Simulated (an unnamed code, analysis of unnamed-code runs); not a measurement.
# MgH2(010): segregation of In_Mg, part 2 of 2

How does the energy of In_Mg change with depth under the (010) face of MgH2? Model: a cell of 96 host atoms with 1 Mg taken out and 1 In put in, a symmetric slab with vacuum.

unnamed code; plane-wave PAW DFT, PBE and HSE06; a slab with vacuum, neutral defects.

So far. Step 2 (The clean slab): On a dense mesh the slab's energy differs by under 1 meV an atom, so the sampling is kept; the layers are compared at one sampling, where most of this error should cancel, which was not tested. Step 3 (Does the supercell reconstruct?): Atoms end at most 0.01 Å from the small cell's positions, so the small cell's structure is at least a local minimum.

## Step 5: Energies and states

Level of this step: plane-wave PAW DFT, PBE, periodic cell with vacuum; single point of a neutral defect in a slab on the structure relaxed with PBE; PAW set soft_1 (unnamed code).

Single points on the relaxed structures give the energies, all at one sampling, and show where the defect's states lie.

The input, layer1_M1.point.pbe/input.yaml:

```yaml
crystal:
  lattice:
    - [8.958144, 0.0, 0.0]
    - [0.0, 10.785244, 0.0]
    - [0.0, 0.0, 22.0]
  atoms:
    - { symbol: Mg, position: [0.27366454, 0.4129054, 0.33158449] }
    - { symbol: Mg, position: [0.50434446, 0.33113501, 0.44397444] }
[... 3 atom lines left out ...]
    - { symbol: In, position: [0.51480822, 0.33142782, 0.68729385] }
[... 10 atom lines left out ...]
    - { symbol: H, position: [0.3539218, 0.4440365, 0.63494631] }
[... 5 atom lines left out ...]
    - { symbol: H, position: [0.39239211, 0.17750501, 0.63682555] }
[... 42 atom lines left out ...]
    - { symbol: H, position: [0.60889619, 0.31069726, 0.60133078] }
[... 1 atom line left out ...]
    - { symbol: H, position: [0.63523098, 0.46959602, 0.71061035] }
[... 1 atom line left out ...]
    - { symbol: H, position: [0.6666307, 0.21353023, 0.71276394] }
[... 25 atom lines left out ...]
    - { symbol: H, position: [0.6372415, 0.55861339, 0.59134588] }
basis:
  ecutwfc: 420
  xc_grid: 2
hamiltonian:
  xc: pbe
  pseudopotentials: { kind: paw, paw: { folder: soft_1 } }
kpoints:
  mp_grid: { grid: [2, 2, 1] }
magnetization:
  spin_polarized: true
  initial_magnetization: 1
  spin_locking: { lock_magnetization: hard }
scf:
  occupations: { method: fermi_dirac, width: 0.01 }
  max_iter: 80
output:
  forces: true
  eigenvalues: true
  eigenstates: { localisation: true }
  populations: true
checkpoint:
  write: "../layer1_M1.point.pbe.run"
  compress: false
  write_wavefunctions: false
  write_every: 100000
```

Run with:

```sh
$ dft run input.yaml --threads 32 --pin off --max-ram 84787MiB --backend cuda --events-out ev --progress --plain --runs-dir out --max-vram 78GiB
```

Output:

```text
[...]
Crystal: 96 atoms, lattice volume = 2125.547 Å³
Basis set: ecut = 420 eV, 41501 PW (Γ), exchange–correlation on 120×150×300 points (8 copies of the dense FFT grid, shifted against one another)
Bands: 290, of which v1, the nominal top of the filled ones, is band 194 counted from 1 (193 counted from 0)
[...]
spin=Collinear: Resta preconditioning applied to the charge; magnetization (m = ρ↑ − ρ↓) channel mixes plain (no charge-response kernel on spin).
SCF iter   2: F=—  HF=-66269.451772 eV  |F-HF|=—  |Δ(HF+E_count)|=    1.39e1  Δρ=1.86e-2 (↑1.84e-2 ↓1.86e-2)  dr2=3.02e1  dr2_m=3.06e-2  M=1.000 μB ∫|m|=1.051 μB  β_m=0.59  ethr=3.10e-3  ⟨swp⟩=2.0  Hψ [...]
[...]
SCF iter   6: F=—  HF=-66259.885985 eV  |F-HF|=—  |Δ(HF+E_count)|=   8.44e-6  Δρ=2.54e-5 (↑2.51e-5 ↓2.54e-5)  dr2=1.29e-4  dr2_m=9.46e-7  M=1.000 μB ∫|m|=1.078 μB  β_m=0.77  ethr=5.23e-7  ⟨swp⟩=2.8  H [...]
[...]
SCF iter   9: F=-66259.887187 eV  HF=-66259.887187 eV  |F-HF|=4.82e-9  |Δ(HF+E_count)|=   8.76e-7  Δρ=5.81e-7 (↑5.81e-7 ↓5.49e-7)  dr2=5.16e-8  dr2_m=2.68e-10  M=1.000 μB ∫|m|=1.078 μB  β_m=0.78  ethr [...]
[...]
SCF 1 converged in 10 iterations: F = -66259.887187 eV  dr2 = 2.48e-9
[...]
SCF converged after 10 iterations
[...]
--- Löwdin populations: 96 sites ---
[...]
spilling = 0.006581 (of n_electrons = 387.000000)
[...]
```

It took 4.4 s on 1 × NVIDIA GB200 with 32 threads of Arm Neoverse V2, shared host; peak memory 3.1 GiB.

From eigenstates.tsv, first k-point; energies on the run's zero. The participation number counts the atoms that a state is spread over, of 96; bands count from 0.

```tsv
spin	band	energy (eV)	occupation	participation	largest share on	share
down	187	-2.438	1.00	15.2	H92	0.12
down	188	-2.394	1.00	33.0	H11	0.07
down	189	-2.388	1.00	14.1	H35	0.12
down	190	-2.363	1.00	40.2	H88	0.04
down	191	-1.798	1.00	31.6	H85	0.05
down	192	-1.726	1.00	35.6	H20	0.06
down	193	0.173	0.00	7.6	In6	0.31
down	194	1.212	0.00	50.0	Mg1	0.03
down	195	1.519	0.00	45.7	Mg7	0.05
down	196	1.878	0.00	75.7	H42	0.02
down	197	2.069	0.00	54.3	In6	0.06
up	188	-2.404	1.00	34.1	H82	0.06
up	189	-2.389	1.00	12.9	H35	0.11
up	190	-2.377	1.00	38.0	H88	0.05
up	191	-1.830	1.00	26.1	H20	0.08
up	192	-1.748	1.00	29.0	H59	0.06
up	193	-0.378	1.00	6.4	In6	0.35
up	194	1.204	0.00	51.2	Mg1	0.03
up	195	1.493	0.00	45.8	Mg7	0.05
up	196	1.843	0.00	76.5	In6	0.04
up	197	1.974	0.00	43.5	In6	0.09
up	198	2.074	0.00	63.3	Mg79	0.05
```

Under PBE, periodic cell with vacuum at the first k-point of a 2×2×1 Γ-centred mesh, the highest filled state is spin up, spread over 6 of 96 atoms, and the lowest empty one, 0.55 eV above it, is spin down, spread over 8 of 96 atoms.

The largest moments in the atoms' spheres: H68 0.06, In6 0.05, H70 0.05, H17 0.04, H23 0.03, H65 0.01 μB.

Against the clean slab and Mg (hcp) and In (body-centred tetragonal):

```tsv
layer	depth (Å)	total moment (μB)	formation energy (eV)	against the deepest layer (eV)
1	0.88	1	2.06	-0.73
2	3.33	1	2.78	0.00
```

## Step 6: The same structures under HSE06

HSE06 on the same structures tests whether the order of the layers belongs to the functional.

layer1_M1.point.hse06/input.yaml, as its differences from layer1_M1.point.pbe/input.yaml of step 5:

```diff
@@ -26,3 +26,3 @@
 hamiltonian:
-  xc: pbe
+  xc: hse06
   pseudopotentials: { kind: paw, paw: { folder: soft_1 } }
@@ -36,3 +36,3 @@
   occupations: { method: fermi_dirac, width: 0.01 }
-  max_iter: 80
+  max_iter: 100
 output:
@@ -43,3 +43,3 @@
 checkpoint:
-  write: "../layer1_M1.point.pbe.run"
+  write: "../layer1_M1.point.hse06.run"
   compress: false
```

Output:

```text
[...]
Crystal: 96 atoms, lattice volume = 2125.547 Å³
Basis set: ecut = 420 eV, 41501 PW (Γ), exchange–correlation on 120×150×300 points (8 copies of the dense FFT grid, shifted against one another)
Bands: 290, of which v1, the nominal top of the filled ones, is band 194 counted from 1 (193 counted from 0)
[...]
SCF iter   2: F=—  HF=-66267.323788 eV  |F-HF|=—  |Δ(HF+E_count)|=    1.60e1  Δρ=1.71e-2 (↑1.69e-2 ↓1.71e-2)  dr2=2.46e1  dr2_m=3.14e-2  M=1.000 μB ∫|m|=1.050 μB  β_m=0.52  ethr=1.80e-2  ⟨swp⟩=8.0  Hψ [...]
[...]
SCF iter   8: F=-66259.906667 eV  HF=-66259.906669 eV  |F-HF|=1.84e-6  |Δ(HF+E_count)|=   5.96e-5  Δρ=1.34e-5 (↑1.34e-5 ↓1.14e-5)  dr2=1.08e-5  dr2_m=1.48e-6  M=1.000 μB ∫|m|=1.077 μB  ethr=1.76e-8  ⟨ [...]
[...]
hybrid outer 1: dexx = +6.553e-2 eV, tail = 8.49e-4 eV
[...]
SCF 3 converged in 7 iterations: F = -66277.148468 eV  dr2 = 1.62e-10
[...]
SCF 4 converged in 3 iterations: F = -66277.148468 eV  dr2 = 7.01e-11
[...]
hybrid outer 3: dexx = +1.332e-9 eV, tail = 2.73e-10 eV, Δε = 4.07e-5 eV (about 3.11e-6 eV left of the loop's levels), ΔF = 2.05e-4 eV/Å (tail 4.87e-5)
[...]
--- Löwdin populations: 96 sites ---
[...]
spilling = 0.006303 (of n_electrons = 387.000000)
[...]
```

Elapsed: 58 s, on 1 × NVIDIA GB200 with 32 threads; peak memory 6.7 GiB; 3.6 min of CPU time.

Against the clean slab; the energies still hold the atoms taken out or put in:

```tsv
layer	depth (Å)	total moment (μB)	energy over the clean slab (eV)	against the deepest layer (eV)
1	0.88	1	-3675.55	-0.79
2	3.33	1	-3674.76	0.00
```

The highest layer obtained now stands −0.79 eV from the deepest, against −0.73 eV before.

## Step 7: Results

- highest less deepest of the layers obtained (PBE): -0.73 eV
- layer of the lowest energy (PBE), structures unlike: 1
- highest less deepest of the layers obtained (HSE06): -0.79 eV
- layer of the lowest energy (HSE06), structures unlike: 1

**Reading.** Under PBE In_Mg is 0.73 eV lower in layer 1 than in layer 2, 3.3 Å down. But host atoms moved by over 1.2 Å in layer 2 at 1 μB (1.2 Å): the surface or the defect's shell rebuilt itself there, so the layers are not compared like for like and these differences are no segregation energies. The functionals give the same layer as lowest. The clean slab's gap at this sampling is 2.97 eV. Limits: neutral states alone; one site a layer, which need not be the same crystallographic site in every layer, at most four layers; one defect on one side of the slab, 9.0 Å from its images and with no dipole correction; the deepest layer of so thin a slab is not yet bulk, and the thickness was not varied; the in-plane lattice is the database's, not relaxed here; no adsorbates, no temperature.

[Logs are printed without paths, hosts, clocks, repeated set-up lines and the standing remarks that a program may print on its own settings, such as how far it seeks lower states.]

[Hosts, paths, dates, database ids (printed as entryN), source tags and the programs' standing remarks are cut or masked in the printed files.]

[Maps of the electrostatic potential energy from the unnamed code leave out the sawtooth potential of an applied field or a dipole correction, so their vacuum need not be flat.]
